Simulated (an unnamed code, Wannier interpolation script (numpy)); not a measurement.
## LuTe: Hall response under strain

Aim: follow the Hall conductivities of LuTe as the cell is strained.

Program: the unnamed code. Level of theory: PBE, plane waves, spinors with spin–orbit coupling; Wannier interpolation. Results are calculated unless marked as measured.

This is a report of a sequence of runs, with most program output left out.

**1. Starting point**

The structure is cubic, space group Fm-3m (No. 225). The conventional cell has a = 5.961 Å, b = 5.961 Å, c = 5.961 Å, α = 90.00°, β = 90.00°, γ = 90.00°. Lu has 6 Te at 2.98 Å nearest. Nearest to Te lie 6 Lu at 2.98 Å. Farther neighbours and most contacts between anions are not listed.

The cell is taken from the Crystallography Open Database. 

**2. The state with spin–orbit coupling, the unnamed code**

A spin Hall current needs spin–orbit coupling here, so the states are spinors from the start. The run fixes the density and the energy scale for the windows of the Wannier step. A path through the zone is solved too, as a test for the model.

Contents of input.yaml:

```yaml
crystal:
  lattice:
    - [0.0, 2.9805, 2.9805]
    - [2.9805, 0.0, 2.9805]
    - [2.9805, 2.9805, 0.0]
  atoms:
    - { symbol: Lu, position: [0.0, 0.0, 0.0] }
    - { symbol: Te, position: [0.5, 0.5, 0.5] }
kpoints:
  mp_grid: { grid: [6, 6, 6] }
  band_path:
    path:
      - [0.0, 0.0, 0.0]
      - [0.5, 0.0, 0.5]
      - [0.625, 0.25, 0.625]
      - [0.375, 0.375, 0.75]
      - [0.0, 0.0, 0.0]
      - [0.5, 0.5, 0.5]
    npoints: 15
scf:
  occupations: { method: fermi_dirac, width: 0.05 }
  n_extra_bands: 13
  max_iter: 120
hamiltonian:
  xc: pbe
magnetization:
  noncollinear: true
  spin_orbit: true
output:
  write_bands: true
  eigenvalues: true
checkpoint:
  write: ck
```

The run is started by

```sh
> dft run input.yaml --threads 4 --pin off --max-ram 9216MiB --backend cpu --events-out ev --progress --plain --runs-dir out
```

Run time: 5.9 s. Hardware: 4 threads of AMD EPYC 9R14 (Zen 4), shared host; peak memory 0.66 GiB; 22 s of CPU time.

Numbers from this step:

```
Fermi energy : 15.09 eV
```

The run, held to time reversal, converged; its Fermi energy lies at 15.09 eV on this program's zero.

**3. Overlaps and projections**

The dense sums are done on a tight-binding model made from this coarse mesh. The frozen window covers the Fermi energy, where the model has to be best; the outer window reaches high to give the trial orbitals states to project on.

Trial orbitals: Lu 6s, Lu 5d, Lu 4f, Te 5s and Te 5p (34 spinor functions). The windows are counted from the Fermi energy of the run before: outer to 10.6 eV above it, frozen to 0.8 eV.

input.yaml, the sections that differ from step 2:

```yaml
kpoints:
  mp_grid: { grid: [6, 6, 6] }
checkpoint:
  read: ck
output:
  wannier:
    kmesh: [4, 4, 4]
    projections:
      - { species: Lu, l: s, shell: 6 }
      - { species: Lu, l: d, shell: 5 }
      - { species: Lu, l: f, shell: 4 }
      - { species: Te, l: s, shell: 5 }
      - { species: Te, l: p, shell: 5 }
    seedname: w
    disentanglement:
      window: [1.07, 25.71]
      frozen_window: [1.07, 15.86]
      conv_tol: 1.0e-07
      mix: 1.0
    minimise: true
    conv_tol: 1.0e-05
    max_iter: 1500
    write_tb: true
# crystal, scf, hamiltonian, magnetization: as in step 2
```

Elapsed: 9.3 s, on 4 threads; peak memory 0.74 GiB; 29 s of CPU time.

Read from the output:

```yaml
gauge_invariant_spread: 38.53 Å²
total_spread: 48.31 Å²
line_searches_of_the_spread: 81
subspace_iterations: 108
mean_miss_of_frozen_states_between_mesh_points: 0.01404 eV
```

**4. Interpolation on dense meshes**

Now the model is summed over the zone. Several meshes show the convergence; the finer ones use the symmetry of the state to skip equivalent points.

A script picks the subspace from the projections, lowers the spread by a short descent, and takes spin and orbital operators from the orthonormalised projections. Pairs of states closer than 0.02 eV are damped in the spin and orbital sums (the key broadening serves the optics alone). Meshes are rounded to multiples of the Wannier mesh, and the results are averaged over the point group, which imposes its zeros and equalities. The tops of the windows are set anew from the energies on the Wannier mesh. 

Contents of berry.in:

```
seed = w
model = projections
fermi_energy = 15.09359
temperature = 100
threads = 4
electrons = 23
meshes = 28 28 28  60 60 60  92 92 92
reduce_mesh = true
outer_window = 1.07 25.31
frozen_window = 1.07 16.11
subspace_iterations = 15
spread_steps = 150
start = atomic
broadening = 0.1
bands_file = bands.tsv
path = 0 0 0  0.5 0 0.5  0.625 0.25 0.625  0.375 0.375 0.75  0 0 0  0.5 0.5 0.5
check_window = 1.02
```

The run is started by

```sh
> python berry.py berry.in
```

Elapsed: 34 s, on 4 threads; peak memory 0.34 GiB.

The model misses the run's bands near the Fermi energy by more than 50 meV r.m.s. or 400 meV, so its sums are not taken as properties.

Numbers from this step:

* least singular value of the projections: 4.41e-4
* miss along the path near the Fermi energy, r.m.s.: 0.1196 eV
* miss along the path near the Fermi energy, largest: 0.8141 eV

**5. Self-consistent run, the unnamed code**

The cell is changed (axial strain -0.040, counted from the unstrained cell), and the chain is run anew.

The cell differs from the one that the last finished run ended in (a 4.215 → 4.176 Å, b 4.215 → 4.176 Å, c 4.215 → 4.302 Å, α 60.0 → 59.0°, β 60.0 → 59.0°, γ 60.0 → 62.0°).

input.yaml, the sections that differ from step 3:

```yaml
crystal:
  lattice:
    - [0.0, 3.04196007, 2.86128]
    - [3.04196007, 0.0, 2.86128]
    - [3.04196007, 3.04196007, 0.0]
  atoms:
    - { symbol: Lu, position: [0.0, 0.0, 0.0] }
    - { symbol: Te, position: [0.5, 0.5, 0.5] }
kpoints:
  mp_grid: { grid: [6, 6, 6] }
  band_path:
    path:
      - [0.0, 0.0, 0.0]
      - [0.0, 0.5, 0.5]
      - [0.25, 0.75, 0.5]
      - [0.0, 0.5, 0.0]
      - [0.0, 0.0, 0.0]
      - [0.5, 0.5, 0.0]
    npoints: 15
output:
  write_bands: true
  eigenvalues: true
checkpoint:
  write: ck
# scf, hamiltonian, magnetization: as in step 3
```

The run is started by

```sh
> dft run input.yaml --threads 4 --pin off --max-ram 9216MiB --backend cpu --events-out ev --progress --plain --runs-dir out
```

The job ended after 7 s (4 threads; peak memory 0.71 GiB).

Numbers from this step:

```
Fermi energy : 15.14 eV
```

The run, held to time reversal, converged; its Fermi energy lies at 15.14 eV on this program's zero.

**6. Wannier functions**

The Wannier step is made anew for this run.

Trial orbitals: Lu 6s, Lu 5d, Lu 4f, Te 5s and Te 5p (34 spinor functions). The windows are counted from the Fermi energy of the run before: outer to 11.4 eV above it, frozen to 1.1 eV.

input.yaml, the sections that differ from step 5:

```yaml
kpoints:
  mp_grid: { grid: [6, 6, 6] }
checkpoint:
  read: ck
output:
  wannier:
    kmesh: [4, 4, 4]
    projections:
      - { species: Lu, l: s, shell: 6 }
      - { species: Lu, l: d, shell: 5 }
      - { species: Lu, l: f, shell: 4 }
      - { species: Te, l: s, shell: 5 }
      - { species: Te, l: p, shell: 5 }
    seedname: w
    disentanglement: { window: [1.06, 26.5], frozen_window: [1.06, 16.29] }
# crystal, scf, hamiltonian, magnetization: as in step 5
```

Elapsed: 9.1 s, on 4 threads; peak memory 0.76 GiB.

The run wrote the overlaps, projections and energies for the next step.

**7. Berry-phase sums**

The script again builds its own model from the overlaps and sums it.

Contents of berry.in:

```
seed = w
model = projections
fermi_energy = 15.13757
temperature = 100
threads = 4
electrons = 23
meshes = 20 20 20  40 40 40  60 60 60
reduce_mesh = true
outer_window = 1.06 25.95
frozen_window = 1.06 16.54
subspace_iterations = 15
spread_steps = 150
start = atomic
broadening = 0.1
bands_file = bands.tsv
path = 0 0 0  0 0.5 0.5  0.25 0.75 0.5  0 0.5 0  0 0 0  0.5 0.5 0
check_window = 1.4
```

The run is started by

```sh
> python berry.py berry.in
```

Wall time 28 s (4 threads); peak memory 0.33 GiB; 73 s of CPU time.

The model misses the run's bands near the Fermi energy by more than 50 meV r.m.s. or 400 meV, so its sums are not taken as properties.

Numbers from this step:

```
least singular value of the projections            : 2.33e-11
miss along the path near the Fermi energy, r.m.s.  : 0.1235 eV
miss along the path near the Fermi energy, largest : 0.6486 eV
```

**8. The state with spin–orbit coupling, the unnamed code**

The cell is changed (volume strain -0.030, counted from the unstrained cell), and the chain is run anew.

The cell differs from the one that the last finished run ended in (c 4.302 → 4.172 Å, α 59.0 → 60.0°, β 59.0 → 60.0°, γ 62.0 → 60.0°; other edges change by under 0.2 %).

input.yaml, the sections that differ from step 6:

```yaml
crystal:
  lattice:
    - [0.0, 2.95039188, 2.95039188]
    - [2.95039188, 0.0, 2.95039188]
    - [2.95039188, 2.95039188, 0.0]
  atoms:
    - { symbol: Lu, position: [0.0, 0.0, 0.0] }
    - { symbol: Te, position: [0.5, 0.5, 0.5] }
kpoints:
  mp_grid: { grid: [6, 6, 6] }
  band_path:
    path:
      - [0.0, 0.0, 0.0]
      - [0.5, 0.0, 0.5]
      - [0.625, 0.25, 0.625]
      - [0.375, 0.375, 0.75]
      - [0.0, 0.0, 0.0]
      - [0.5, 0.5, 0.5]
    npoints: 15
output:
  write_bands: true
  eigenvalues: true
checkpoint:
  write: ck
# scf, hamiltonian, magnetization: as in step 6
```

The run is started by

```sh
> dft run input.yaml --threads 4 --pin off --max-ram 9216MiB --backend cpu --events-out ev --progress --plain --runs-dir out
```

It took 5.8 s on 4 threads; peak memory 0.68 GiB; 21 s of CPU time.

Numbers from this step:

* Fermi energy: 15.60 eV

The run, held to time reversal, converged; its Fermi energy lies at 15.60 eV on this program's zero.

**9. Overlaps and projections**

Trial orbitals: Lu 6s, Lu 5d, Lu 4f, Te 5s and Te 5p (34 spinor functions). The windows are counted from the Fermi energy of the run before: outer to 10.8 eV above it, frozen to 1.0 eV.

input.yaml, the sections that differ from step 8:

```yaml
kpoints:
  mp_grid: { grid: [6, 6, 6] }
checkpoint:
  read: ck
output:
  wannier:
    kmesh: [4, 4, 4]
    projections:
      - { species: Lu, l: s, shell: 6 }
      - { species: Lu, l: d, shell: 5 }
      - { species: Lu, l: f, shell: 4 }
      - { species: Te, l: s, shell: 5 }
      - { species: Te, l: p, shell: 5 }
    seedname: w
    disentanglement: { window: [1.45, 26.45], frozen_window: [1.45, 16.63] }
# crystal, scf, hamiltonian, magnetization: as in step 8
```

Wall time 6.3 s (4 threads); peak memory 0.73 GiB.

The run warns that some states missed the solver's threshold; the test on the path below shows whether that reached the model.

The run wrote the overlaps, projections and energies for the next step.

**10. Berry-phase sums**

Contents of berry.in:

```
seed = w
model = projections
fermi_energy = 15.59933
temperature = 100
threads = 4
electrons = 23
meshes = 28 28 28  60 60 60  92 92 92
reduce_mesh = true
outer_window = 1.45 26.05
frozen_window = 1.45 16.88
subspace_iterations = 15
spread_steps = 150
start = atomic
broadening = 0.1
bands_file = bands.tsv
path = 0 0 0  0.5 0 0.5  0.625 0.25 0.625  0.375 0.375 0.75  0 0 0  0.5 0.5 0.5
check_window = 1.28
```

The run is started by

```sh
> python berry.py berry.in
```

Wall time 34 s (4 threads); peak memory 0.34 GiB.

The model misses the run's bands near the Fermi energy by more than 50 meV r.m.s. or 400 meV, so its sums are not taken as properties.

Read from the output:

```yaml
least_singular_value_of_the_projections: 1.79e-6
miss_along_the_path_near_the_fermi_energy_r_m_s: 0.1165 eV
miss_along_the_path_near_the_fermi_energy_largest: 0.7878 eV
```

**11. Results**

```yaml
comparison: none obtained
```

Fewer than two runs gave values that stand (unstrained: the model missed its limits, axial strain -0.040: the model missed its limits and volume strain -0.030: the model missed its limits), so the series gives no comparison.

[Logs and program files are shortened in this print: banners, set-up blocks, solver, clock and traceback lines can be left out without a mark of their own.]

[Logs are printed without paths, hosts, clocks, repeated set-up lines and the standing remarks that a program may print on its own settings, such as how far it seeks lower states.]

[Hosts, paths, dates, database ids (printed as entryN), source tags and the programs' standing remarks are cut or masked in the printed files.]

[Where a cell is said to come from a database of computed structures, the database is the Materials Project.]

[Lattice constants of own cells that a recipe calls measured were typed without a cited source.]
